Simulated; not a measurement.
Related calculations, starting from TiO2 (Anatase).

```
Ti O
1.0
    -1.89210    1.89210    4.75730
     1.89210   -1.89210    4.75730
     1.89210    1.89210   -4.75730
Ti O
2 4
Direct
  0.00000 0.00000 0.00000
  0.75000 0.25000 0.50000
  0.20810 0.20810 0.00000
  0.95810 0.45810 0.50000
  0.54190 0.04190 0.50000
  0.79190 0.79190 0.00000
```

The cell and positions come from the Crystallography Open Database and are kept as given unless a step says otherwise. PAW set soft_2, made with PBE.

Gaps on one mesh (6×6×6 mesh, 284 empty bands, screening to 150 eV) as the start is changed. Program: an electronic-structure code.

```tsv
run	exact-exchange fraction	start gap (eV)	G0W0 gap (eV)
PBE	0	2.167	3.621
PBE with 15 % exact exchange	0.15	3.471	4.030
PBE with 20 % exact exchange	0.2	3.932	4.155
PBE with 40 % exact exchange	0.4	5.903	4.615
PBE with 90 % exact exchange	0.9	11.507	5.600
```

Fit the last column against the exact-exchange fraction by a straight line and predict the withheld run, PBE with 10 % exact exchange (exact-exchange fraction = 0.1). How good is the prediction?

Least squares: the means are x = 0.33 and y = 4.404 eV; Σ(x − x̄)(y − ȳ) = 1.055 and Σ(x − x̄)² = 0.488, so the slope is 2.162.

G0W0: 3.691 +2.1617 x eV, with an r.m.s. residual of 0.047 eV. It predicts 3.907 eV; the run gave 3.900 eV, a miss of −0.007 eV, 0 % of the range of the series. The miss is well under the scatter of the fit, which is partly luck.

The start's gap rises by 10.49 eV per unit and the G0W0 gap by 2.16 eV, 21 % of it: G0W0 removes part of the dependence on its start, not all.

Limits: not at the basis limit.

Measured cost of this study's runs, whether or not they are used above (G0W0, TiO2, 6 atoms, k-mesh 6×6×6, cutoff 420 eV, 284 empty bands, screening cutoff 150 eV, contour deformation), all on 1 × NVIDIA H100 80GB HBM3 (shared by up to 3 runs) with 3 threads of AMD EPYC 7R13 (Zen 3), shared host:

| level | runs | wall time |
| --- | --- | --- |
| PBE | 1 | 62 s |
| PBEh | 5 | 58 s to 2 min each |

[Paths, hosts, dates, memory and timing lines, banners, echoed tables and standing remarks are left out of the program output.]

[Logs are printed without paths, hosts, clocks, repeated set-up lines and the standing remarks that a program may print on its own settings, such as how far it seeks lower states.]

[Runs of the session that timed out or met a known fault of the program may be left out.]

[Cells called generated may have been cut or substituted from an entry of the Crystallography Open Database or the Materials Project.]

[Hosts, paths, dates, database ids (printed as entryN), source tags and the programs' standing remarks are cut or masked in the printed files.]
